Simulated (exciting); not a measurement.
# Electron–core-hole interaction in the Na K spectrum of Na2S

Wanted: the near-edge spectrum and the bound core excitons at the Na K edge of Na2S.

Calculated with exciting sodium; X-ray absorption, core-level Bethe-Salpeter equation, exchange and statically screened direct term, Tamm-Dancoff, all-electron LAPW+lo PBEsol.

The database entry behind the starting cell differs from later determinations by our own check (about 0.15 % long), so it need not match the best structure at ambient conditions.

## 1. The structure

Symmetry: Fm-3m, No. 225, cubic system. Conventional cell: a = 6.547 Å, b = 6.547 Å, c = 6.547 Å, α = 90.00°, β = 90.00°, γ = 90.00°. Nearest to S lie 8 Na at 2.83 Å. Nearest to Na lie 4 S at 2.83 Å. Farther neighbours and most contacts between anions are not listed.

Coordinates:

```xyz
3
Lattice="0.0000 3.2735 3.2735 3.2735 0.0000 3.2735 3.2735 3.2735 0.0000" Properties=species:S:1:pos:R:3 pbc="T T T"
S     0.0000    0.0000    0.0000
Na    4.9102    4.9102    4.9102
Na    1.6367    1.6367    1.6367
```

Differences between curves are given as r.m.s. difference over r.m.s. height.

## 2. Ground state

The species files are the program's own, with muffin-tin radii set in the input.

The input, input.xml:

```
<input>
  <title>Na2S</title>
  <structure speciespath="." autormt="false" epslat="1.0e-5">
    <crystal>
      <basevect>0.0000000000 6.1860184678 6.1860184678</basevect>
      <basevect>6.1860184678 0.0000000000 6.1860184678</basevect>
      <basevect>6.1860184678 6.1860184678 0.0000000000</basevect>
    </crystal>
    <species speciesfile="S.xml" rmt="2.300">
      <atom coord="0.0000000000 0.0000000000 0.0000000000"/>
    </species>
    <species speciesfile="Na.xml" rmt="2.300">
      <atom coord="0.7500000000 0.7500000000 0.7500000000"/>
      <atom coord="0.2500000000 0.2500000000 0.2500000000"/>
    </species>
  </structure>
  <groundstate do="fromscratch" xctype="GGA_PBE_SOL" ngridk="4 4 4" rgkmax="7" gmaxvr="14" nempty="8" swidth="0.001" maxscl="100" epsengy="1e-5"/>
</input>
```

On the command line:

```bash
> OMP_NUM_THREADS=1 mpirun -n 2 exciting
```

Numbers of over 12 decimals in the logs are rounded to 6 here.

The log of the run:

```text
EXCITING SODIUM started
********************************************************************************
* Ground-state run starting from atomic densities                              *
********************************************************************************
+ Starting initialization                                                      +
[... lattice and species ...]
 Spin treatment                             :    spin-unpolarised
 Number of Bravais lattice symmetries       :      48
[...]
+ Self-consistent loop stopped                                                 +
 STATE.OUT is written
********************************************************************************
* Groundstate module stopped                                                   *
********************************************************************************
 Total time spent (seconds)                 :        35.62
- CAUTION! Warnings have been written in file WARNING.OUT !                    -
| EXCITING SODIUM stopped                                                      =
[key lines of the parts left out:]
Total energy                               :      -722.77955268
Fermi energy                               :         0.03273946
```

The job ended after 38 s (2 MPI ranks of Intel Xeon at 2.70GHz, shared host).

The warnings file holds hints only, no warning.

The mesh shows a gap of 2.36 eV. Core levels (Dirac, from the valence top):

```tsv
atom	level	energy (eV)
S	1s1/2	-2392.8
S	2s1/2	-202.6
S	2p1/2	-148.5
S	2p3/2	-147.2
Na	1s1/2	-1024.3
```

## 3. A richer basis for the empty states

Each species file gets more local orbitals, built from u and its energy derivative at 0.15 Ha and u at 0.9 Ha.

input.xml is that of step 2.

The input, SPECIES.xml, added lines:

```
<lo l="L">  <!-- L = 0, 1, 2 -->
  <wf matchingOrder="0" trialEnergy="0.1500" searchE="false"/>
  <wf matchingOrder="1" trialEnergy="0.1500" searchE="false"/>
  <wf matchingOrder="0" trialEnergy="0.9000" searchE="false"/>
</lo>
```

On the command line:

```bash
> OMP_NUM_THREADS=1 mpirun -n 2 exciting
```

The log of the run:

```text
EXCITING SODIUM started
********************************************************************************
* Ground-state run starting from atomic densities                              *
********************************************************************************
+ Starting initialization                                                      +
[... lattice and species ...]
 Spin treatment                             :    spin-unpolarised
 Number of Bravais lattice symmetries       :      48
[...]
+ Self-consistent loop stopped                                                 +
 STATE.OUT is written
********************************************************************************
* Groundstate module stopped                                                   *
********************************************************************************
 Total time spent (seconds)                 :        28.27
- CAUTION! Warnings have been written in file WARNING.OUT !                    -
| EXCITING SODIUM stopped                                                      =
[key lines of the parts left out:]
Total energy                               :      -722.78015645
Fermi energy                               :         0.03321048
```

Wall time 30 s (2 MPI ranks).

Against the first ground state the total energy moves by -5 meV an atom and the gap by 0.00 eV.

## 4. Screening, kernels and BSE for Na atom 2

The absorber has 4 S at 2.83 Å (tetrahedral, site symmetry -43m).

Changes to input.xml since step 3:

```diff
@@ -16,3 +16,20 @@
   </structure>
-  <groundstate do="fromscratch" xctype="GGA_PBE_SOL" ngridk="4 4 4" rgkmax="7" gmaxvr="14" nempty="8" swidth="0.001" maxscl="100" epsengy="1e-5"/>
+  <groundstate do="skip" xctype="GGA_PBE_SOL" ngridk="4 4 4" rgkmax="7" gmaxvr="14" nempty="8" swidth="0.001" maxscl="100" epsengy="1e-5"/>
+  <xs xstype="BSE" ngridk="4 4 4" ngridq="4 4 4" vkloff="0.097 0.273 0.493" rgkmax="7" nempty="30" gqmax="3" lmaxapwwf="5" lmaxemat="2" broad="0.01654" tevout="true">
+    <energywindow intv="37.288 38.905" points="440"/>
+    <screening screentype="full" nempty="51"/>
+    <BSE xas="true" xasspecies="2" xasatom="1" xasedge="K" bsetype="singlet" nstlxas="1 26"/>
+    <qpointset>
+      <qpoint>0 0 0</qpoint>
+    </qpointset>
+    <plan>
+      <doonly task="xsgeneigvec"/>
+      <doonly task="writepmatxs"/>
+      <doonly task="scrgeneigvec"/>
+      <doonly task="scrwritepmat"/>
+      <doonly task="screen"/>
+      <doonly task="scrcoulint"/>
+      <doonly task="exccoulint"/>
+    </plan>
+  </xs>
 </input>
```

The input, input.xml for the last start (plan only):

```
  <plan>
    <doonly task="bse"/>
  </plan>
```

On the command line:

```bash
> OMP_NUM_THREADS=1 mpirun -n 2 exciting
> OMP_NUM_THREADS=2 exciting
```

The log of the run:

```text
| EXCITING SODIUM started for task xsgeneigvec ( 301)                          =
One-shot GS runs for BSE calculations
One-shot GS runs for k+qmt/2 grids
Info(xsgeneigvec): Generating eigenvectors for Q-point      1
Info(xsgeneigvec): Generation of eigenvectors finished
| EXCITING SODIUM started for task writepmatxs ( 320)                          =
Info(writepmatxs): Momentum matrix elements finished
| EXCITING SODIUM started for task scrgeneigvec ( 401)                         =
One-shot GS runs for BSE calculations
One-shot GS runs for k+qmt/2 grids
[...]
Info(setup_bse_block): Setting up RR part of hamiltonian
Info(setup_bse_block): Singlet spin state
Info(bse): Diagonalizing RR Hamiltonian (TDA)
Info(bse): Invoking Lapack routine ZHEEVR
      3328 eigen solutions found in the interval:
         i1=       1 i2=    3328
Info(bse): Writing excition energies and oscillator strengths to text file.
Info(makespectrum_dist): Making spectrum using formula for coupling with time reversed AR basis.
Info(makespectrum_dist): Using formalism for vanishing momentum transfer.
Info(writederived): Writing quantities derived from the macroscopic dielectric function.
Info(bselauncher): Spectrum finished for iqmt=  1
Info(bselauncher): All done for BSE type singlet
```

The job ended after 31 min (2 MPI ranks).

Wall time by task: xsgeneigvec 6.7 s, writepmatxs 12 s, scrgeneigvec 6.1 s, scrwritepmat 5.7 s, screen 2.4 min, scrcoulint 10 min, exccoulint 16 min, bse 71 s.

The Na K spectrum of Na atom 2 (energy from the Kohn–Sham onset, core level to the lowest empty state found on the meshes used, 1026.65 eV; the ground-state mesh sets it, and the shifted mesh has its lowest transition 0.38 eV above it; Im ε scaled to the maximum of the singlet run; cut below the end of the band set):

```tsv
E (eV)	Im ε
-3.5	0.03
-3.0	0.03
-2.5	0.04
-2.0	0.05
-1.5	0.07
-1.0	0.11
-0.5	0.21
0.0	0.50
0.5	0.88
1.0	0.59
1.5	0.52
2.0	0.59
2.5	0.88
3.0	0.96
3.5	0.77
4.0	0.57
4.5	0.47
5.0	0.44
5.5	0.47
6.0	0.44
6.5	0.37
7.0	0.34
7.5	0.35
8.0	0.36
8.5	0.38
9.0	0.38
9.5	0.37
10.0	0.39
10.5	0.41
11.0	0.45
11.5	0.49
12.0	0.49
12.5	0.45
13.0	0.44
13.5	0.39
14.0	0.37
14.5	0.37
15.0	0.35
15.5	0.36
16.0	0.35
16.5	0.34
17.0	0.33
17.5	0.32
18.0	0.31
18.5	0.31
19.0	0.28
19.5	0.27
20.0	0.25
```

Maxima (height): 0.5 eV (0.88), 2.8 eV (1.00), 5.6 eV (0.47), 8.8 eV (0.39), 11.8 eV (0.51) and 15.7 eV (0.36).

The Hamiltonian has 3328 rows. The lowest groups of eigenvalues and the brightest ones, on the scale above (the program counts from the shifted mesh's onset, 0.38 eV higher). Core spinors bring spin-forbidden partners, so dark means forbidden by spin or by symmetry, and the shifted mesh splits states that symmetry would keep together:

```tsv
energy (eV)	states within 10 meV	relative strength
-0.712	2	0.0011
-0.069	2	0.080
0.221	2	0.30
0.348	2	0.75
0.399	2	0.88
0.496	2	1.00
0.550	2	0.55
2.497	2	0.42
2.598	2	0.38
2.648	2	0.40
```

## 5. Independent particles

Changes to input.xml since step 4:

```diff
@@ -20,3 +20,3 @@
     <screening screentype="full" nempty="51"/>
-    <BSE xas="true" xasspecies="2" xasatom="1" xasedge="K" bsetype="singlet" nstlxas="1 26"/>
+    <BSE xas="true" xasspecies="2" xasatom="1" xasedge="K" bsetype="IP" nstlxas="1 26"/>
     <qpointset>
@@ -25,9 +25,3 @@
     <plan>
-      <doonly task="xsgeneigvec"/>
-      <doonly task="writepmatxs"/>
-      <doonly task="scrgeneigvec"/>
-      <doonly task="scrwritepmat"/>
-      <doonly task="screen"/>
-      <doonly task="scrcoulint"/>
-      <doonly task="exccoulint"/>
+      <doonly task="bse"/>
     </plan>
```

On the command line:

```bash
> OMP_NUM_THREADS=2 exciting
```

The log of the run:

```text
| EXCITING SODIUM started for task bse ( 445)                                  =
Info(bselauncher): Init time:    0.553867
Info(bselauncher): Setting up and diagonalizing BSE Hamiltonian.
Info(bselauncher): Using momentum transfer vectors from list :   1 to  1
Info(bselauncher): Distributing qmt-points over   1 processes.
Info(bselauncher): BSE type: IP
Info(bselauncher): Momentum transfer list index: iqmt=  1
Info(bselauncher): Momentum transfer: vqmtl=   0.000   0.000   0.000
Info(bse): Inspecting occupations...
Info(setranges_modxs): Number of non-reduced k-points:       64
[...]
highest unoccupied state:  38
  Opening gap with a scissor of:      0.000/H      0.000/eV
Info(select_transitions): Number of participating transitions:    3328
Info(bse): Selecting transitions...
Info(bse):bsegap (eV):  1027.035450
Info(bse): IP requested, nothing much to do
Info(bse): Writing excition energies and oscillator strengths to text file.
Info(makespectrum_dist): Making spectrum using formula for coupling with time reversed AR basis.
Info(makespectrum_dist): Using formalism for vanishing momentum transfer.
Info(writederived): Writing quantities derived from the macroscopic dielectric function.
Info(bselauncher): Spectrum finished for iqmt=  1
Info(bselauncher): All done for BSE type IP
```

Run time: 1.5 s. Hardware: 2 threads.

Maxima (height): 5.3 eV (0.50), 7.0 eV (0.48), 14.2 eV (0.53), 17.8 eV (0.56) and 19.5 eV (0.58); 2 lower ones aren't listed. Against the singlet run the r.m.s. difference is 65 %. Moving the earlier curve by +4.4 eV leaves 38 %. The highest maximum lies at 19.5 eV (0.58), against 2.8 eV (1.00).

## 6. Exchange alone

Changes to input.xml since step 5:

```diff
@@ -20,3 +20,3 @@
     <screening screentype="full" nempty="51"/>
-    <BSE xas="true" xasspecies="2" xasatom="1" xasedge="K" bsetype="IP" nstlxas="1 26"/>
+    <BSE xas="true" xasspecies="2" xasatom="1" xasedge="K" bsetype="RPA" nstlxas="1 26"/>
     <qpointset>
```

On the command line:

```bash
> OMP_NUM_THREADS=2 exciting
```

The log of the run:

```text
| EXCITING SODIUM started for task bse ( 445)                                  =
Info(bselauncher): Init time:    0.770514
Info(bselauncher): Setting up and diagonalizing BSE Hamiltonian.
Info(bselauncher): Using momentum transfer vectors from list :   1 to  1
Info(bselauncher): Distributing qmt-points over   1 processes.
Info(bselauncher): BSE type: RPA
Info(bselauncher): Momentum transfer list index: iqmt=  1
Info(bselauncher): Momentum transfer: vqmtl=   0.000   0.000   0.000
Info(bse): Inspecting occupations...
Info(setranges_modxs): Number of non-reduced k-points:       64
[...]
Info(setup_bse_block): Setting up RR part of hamiltonian
Info(setup_bse_block): Using RPA approximation
Info(bse): Diagonalizing RR Hamiltonian (TDA)
Info(bse): Invoking Lapack routine ZHEEVR
      3328 eigen solutions found in the interval:
         i1=       1 i2=    3328
Info(bse): Writing excition energies and oscillator strengths to text file.
Info(makespectrum_dist): Making spectrum using formula for coupling with time reversed AR basis.
Info(makespectrum_dist): Using formalism for vanishing momentum transfer.
Info(writederived): Writing quantities derived from the macroscopic dielectric function.
Info(bselauncher): Spectrum finished for iqmt=  1
Info(bselauncher): All done for BSE type RPA
```

Elapsed: 76 s, on 2 threads.

Maxima (height): 5.3 eV (0.50), 7.0 eV (0.48), 14.2 eV (0.53), 17.8 eV (0.56) and 19.5 eV (0.58); 2 lower ones aren't listed. The spectrum is that of the independent-particle run within 1 %.

## 7. Broadening

Changed against the first singlet run: half width (eV) from 0.45 to 1.35.

Changes to input.xml since step 6:

```diff
@@ -17,6 +17,6 @@
   <groundstate do="skip" xctype="GGA_PBE_SOL" ngridk="4 4 4" rgkmax="7" gmaxvr="14" nempty="8" swidth="0.001" maxscl="100" epsengy="1e-5"/>
-  <xs xstype="BSE" ngridk="4 4 4" ngridq="4 4 4" vkloff="0.097 0.273 0.493" rgkmax="7" nempty="30" gqmax="3" lmaxapwwf="5" lmaxemat="2" broad="0.01654" tevout="true">
+  <xs xstype="BSE" ngridk="4 4 4" ngridq="4 4 4" vkloff="0.097 0.273 0.493" rgkmax="7" nempty="30" gqmax="3" lmaxapwwf="5" lmaxemat="2" broad="0.04961" tevout="true">
     <energywindow intv="37.288 38.905" points="440"/>
     <screening screentype="full" nempty="51"/>
-    <BSE xas="true" xasspecies="2" xasatom="1" xasedge="K" bsetype="RPA" nstlxas="1 26"/>
+    <BSE xas="true" xasspecies="2" xasatom="1" xasedge="K" bsetype="singlet" nstlxas="1 26"/>
     <qpointset>
```

On the command line:

```bash
> OMP_NUM_THREADS=2 exciting
```

The log of the run:

```text
| EXCITING SODIUM started for task bse ( 445)                                  =
Info(bselauncher): Init time:    0.587834
Info(bselauncher): Setting up and diagonalizing BSE Hamiltonian.
Info(bselauncher): Using momentum transfer vectors from list :   1 to  1
Info(bselauncher): Distributing qmt-points over   1 processes.
Info(bselauncher): BSE type: singlet
Info(bselauncher): Momentum transfer list index: iqmt=  1
Info(bselauncher): Momentum transfer: vqmtl=   0.000   0.000   0.000
Info(bse): Inspecting occupations...
[...]
Info(setup_bse_block): Setting up RR part of hamiltonian
Info(setup_bse_block): Singlet spin state
Info(bse): Diagonalizing RR Hamiltonian (TDA)
Info(bse): Invoking Lapack routine ZHEEVR
      3328 eigen solutions found in the interval:
         i1=       1 i2=    3328
Info(bse): Writing excition energies and oscillator strengths to text file.
Info(makespectrum_dist): Making spectrum using formula for coupling with time reversed AR basis.
Info(makespectrum_dist): Using formalism for vanishing momentum transfer.
Info(writederived): Writing quantities derived from the macroscopic dielectric function.
Info(bselauncher): Spectrum finished for iqmt=  1
Info(bselauncher): All done for BSE type singlet
```

Elapsed: 82 s, on 2 threads.

(Part 1 of 2 ends here.)

[Banner, clock and machine lines of the logs are left out without a mark of their own.]

[Logs are printed without paths, hosts, clocks, repeated set-up lines and the standing remarks that a program may print on its own settings, such as how far it seeks lower states.]

[Hosts, paths, dates, database ids (printed as entryN), source tags and the programs' standing remarks are cut or masked in the printed files.]
